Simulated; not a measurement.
# One crystal, many levels of theory: InSe (layers cut from the bulk crystal), part 2 of 2

Aim: the gap of InSe (layers cut from the bulk crystal) at several levels of theory on one structure, with the time that each takes.

Density functionals, hybrids and G0W0, plane waves, PAW. Known limits of the many-body steps: finite bands, screening cutoff and k mesh; no spin-orbit coupling in G0W0; d shells not analysed; screening cutoff under 40 eV in some runs.

So far. Step 3 (PBE+SOC on the 6×6×1 mesh): Over mesh and listed points the gap is 1.600 eV, from k = (0.100, 0.100, 0.000) to k = Γ. The least direct gap found is 1.634 eV, at k = Γ. On the 6×6×1 mesh alone the same run gives 1.606 eV, so that mesh misses an edge of PBE+SOC: 1.606 − 1.600 = +0.006 eV. PBE+SOC against PBE: 1.600 − 1.622 = −0.022 eV, with the same mesh, set of files (read in its fully relativistic form for the spin-orbit run) and cutoff, and both edges at the same k points.

### 5. G0W0@PBE, 6×6×1 mesh, 635 empty bands, screening to 70 eV

G0W0 replaces the xc potential by a self-energy built once from the orbitals of the start. Levels are corrected in the window of bands that the input names, at points of the mesh.

This step: G0W0 on PBE, plane waves, PAW.

File input.yaml:

```yaml
crystal:
  lattice:
    - [4.0283608186, 0.0, 0.0]
    - [-2.0141804093, 3.4886628045, 0.0]
    - [0.0, 0.0, 34.0]
  atoms:
    - { symbol: Se, position: [0.3333333333, 0.6666666667, 0.4208345916] }
    - { symbol: In, position: [0.6666666667, 0.3333333333, 0.4589064024] }
    - { symbol: In, position: [0.6666666667, 0.3333333333, 0.5410935976] }
    - { symbol: Se, position: [0.3333333333, 0.6666666667, 0.5791654084] }
  periodic: [true, true, false]
kpoints:
  mp_grid: { grid: [6, 6, 1] }
hamiltonian:
  xc: pbe
scf:
  occupations: { method: fixed }
  convergence: { dr2_threshold: 1.0e-10 }
gw:
  n_empty_bands: 635
  ecut_chi: 70.0
  qp_bands: [v2, c2]
  qp_kpoints: band_edges
  screening: { model: contour_deformation }
```

Launch:

```sh
$ dft run input.yaml --threads 3 --pin off --max-ram 92160MiB --backend cuda --events-out ev --progress --plain --runs-dir out --devices 1 --max-vram 13GiB
```

Numbers of over 12 decimals in the logs are rounded to 6 here.

The log of the run:

```text
GPUs: using 1 of 1 available (devices: 1).
[...]
GPU FFT provider: cuFFT
GPU libraries: cuBLAS 13.8.2, cuFFT 12.4.0, cuSOLVER 12.3.4
Crystal: 4 atoms, lattice volume = 477.822 Å³
Basis set: ecut = 420 eV, 9353 PW (Γ)
Bands: 35, of which v1, the nominal top of the filled ones, is band 29 counted from 1 (28 counted from 0)
Symmetry: 12 space group operations
[...]
k-points: 7 of 36 (time reversal used)
[...]
1    31     -2.4826    -7.4130    -3.5710   -11.4969  0.7690    -1.9620    -1.9697  root
[...]
6    28     -7.2465   -16.8278     2.2052   -13.9260  0.7085    -7.9636    -7.9431  root
     6    29     -7.0576   -14.8603     1.3196   -12.7865  0.7469    -7.8285    -7.8118  root
     6    30     -3.4140    -6.9279    -3.0531   -10.3020  0.7733    -3.0907    -3.0930  root
     6    31     -2.8801   -10.3925    -3.4831   -14.5777  0.7593    -2.1651    -2.1781  root
[key lines of the parts left out:]
SCF converged after 9 iterations
Free energy (F): -22135.920506 eV
Fermi energy:    -5.989695 eV
```

Run time: 65 s. Hardware: 1 × NVIDIA H100 80GB HBM3 (shared by 6 runs) with 3 threads of AMD EPYC 7R13 (Zen 3), shared host; peak memory 2.5 GiB; 98 s of CPU time.

This step gave:

- bands summed: 664
- plane waves in the screening matrix: 641
- G0W0 gap over the corrected points: 2.827 eV
- k of the valence top: 0, 0.1667, 0
- k of the conduction bottom: 0, 0, 0
- starting gap on the mesh: 1.625 eV
- Z at the valence top: 0.7441
- Z at the conduction bottom: 0.7727
- least direct G0W0 gap over the corrected points: 2.897 eV

Over 6 of 7 irreducible mesh points the G0W0 gap is 2.827 eV, from k = (0.000, 0.167, 0.000) to k = Γ. The PBE gap of this run on the mesh is 1.625 eV. The two states that bound the G0W0 gap lie that far apart at the start, so the correction of the gap is 2.827 − 1.625 = +1.202 eV.

### 6. Gap and time by level

Each gap is the least one over the points named; times are wall times on shared hosts, not benchmarks. A G0W0 time includes the run's own self-consistent start. Runs with listed points see these and the mesh alone, so an edge that moves elsewhere is missed. Rows marked * are further runs, not shown as steps, whose inputs differ from the G0W0 step on the same start in the columns given; solver thresholds can differ too.

```
    level   mesh       files, cutoff  bands summed, screening                          points  gap (eV)            valence top  conduction bottom  least direct gap (eV)  time
      PBE  6×6×1  soft_2 PAW, 420 eV                        -                   mesh and path     1.622  (0.100, 0.100, 0.000)                  Γ                  1.693  11 s
  PBE+SOC  6×6×1  soft_2 PAW, 420 eV                        -          mesh and listed points     1.600  (0.100, 0.100, 0.000)                  Γ                  1.634  10 s
    HSE06  6×6×1  soft_2 PAW, 420 eV                        -          mesh and listed points     2.404  (0.100, 0.100, 0.000)                  Γ                  2.460  36 s
G0W0@PBE*  6×6×1  soft_2 PAW, 420 eV               283, 38 eV  6 of 7 irreducible mesh points     2.813  (0.000, 0.167, 0.000)                  Γ                  2.901  26 s
 G0W0@PBE  6×6×1  soft_2 PAW, 420 eV               664, 70 eV  6 of 7 irreducible mesh points     2.827  (0.000, 0.167, 0.000)                  Γ                  2.897  65 s
```

### 7. Summary of results

- PBE, over mesh and path: 1.622 eV
- PBE+SOC, over mesh and listed points: 1.600 eV
- HSE06, over mesh and listed points: 2.404 eV
- G0W0@PBE (664 bands, 6×6×1), over 6 of 7 irreducible mesh points: 2.827 eV
- known limits: finite bands, screening cutoff and k mesh; no spin-orbit coupling in G0W0; d shells not analysed; screening cutoff under 40 eV in some runs

**Reading.** The rows run from 1.600 eV (PBE+SOC) to 2.827 eV (G0W0@PBE (664 bands, 6×6×1)). They differ in bands and screening cutoff of G0W0 and the points over which the gap was sought as well as in level, so only pairs that share these are like for like. PBE+SOC against PBE: 1.600 − 1.622 = −0.022 eV, with the same mesh, set of files (read in its fully relativistic form for the spin-orbit run) and cutoff, and both edges at the same k points. The spin-orbit run sees mesh and listed points alone, so its gap is an upper bound: the coupling can move an edge off these points, the more so as this crystal has no centre of inversion, and the change over the zone, its sign included where it is small, is not known. HSE06 against PBE: 2.404 − 1.622 = +0.782 eV, with the same mesh, files and cutoff, and both edges at the same k points. G0W0@PBE (664 bands, 6×6×1) moves the gap of its own start on the mesh by 2.827 − 1.625 = +1.202 eV, between the same two levels. Over mesh and path, PBE puts the valence top at k = (0.100, 0.100, 0.000), where no G0W0 correction was computed. The G0W0 gap over the whole zone is therefore not known from this run; at its settings it can only be equal to or under the 2.827 eV found, and no correction is carried over from another point. For the start itself the gap is 1.622 eV over mesh and path and 1.625 eV on the mesh of the G0W0 run. What spin-orbit coupling does to the G0W0 levels was not computed, so no sum with the G0W0 gap is formed. For G0W0@PBE: from 283 bands and 38 eV to 664 bands and 70 eV the gap moves by 2.827 − 2.813 = +0.014 eV; bands and screening cutoff rise together, so their parts are not told apart. Two runs can't test a law of convergence, so the limit is not known. The G0W0 runs are scalar-relativistic. One-shot GW is known to converge slowly in bands for compounds with shallow d shells. The cell holds In; the filling of the d shell and its place against the gap were not analysed here. No pair of G0W0 runs that differ in the mesh alone is shown (6×6×1 is a supercell whose nearest images lie 24 Å apart), so the error from the mesh is not known here. G0W0 is shown with one set of atomic data (soft_2 PAW), so the error from the files is not known here. A screening cutoff under 40 eV is crude: G0W0@PBE with 283 bands at 38 eV.

[Paths, hosts, dates, memory and timing lines, banners, echoed tables and standing remarks are left out of the program output.]

[Logs are printed without paths, hosts, clocks, repeated set-up lines and the standing remarks that a program may print on its own settings, such as how far it seeks lower states.]

[Runs of the session that timed out or met a known fault of the program may be left out.]

[Cells called generated may have been cut or substituted from an entry of the Crystallography Open Database or the Materials Project.]

[Hosts, paths, dates, database ids (printed as entryN), source tags and the programs' standing remarks are cut or masked in the printed files.]
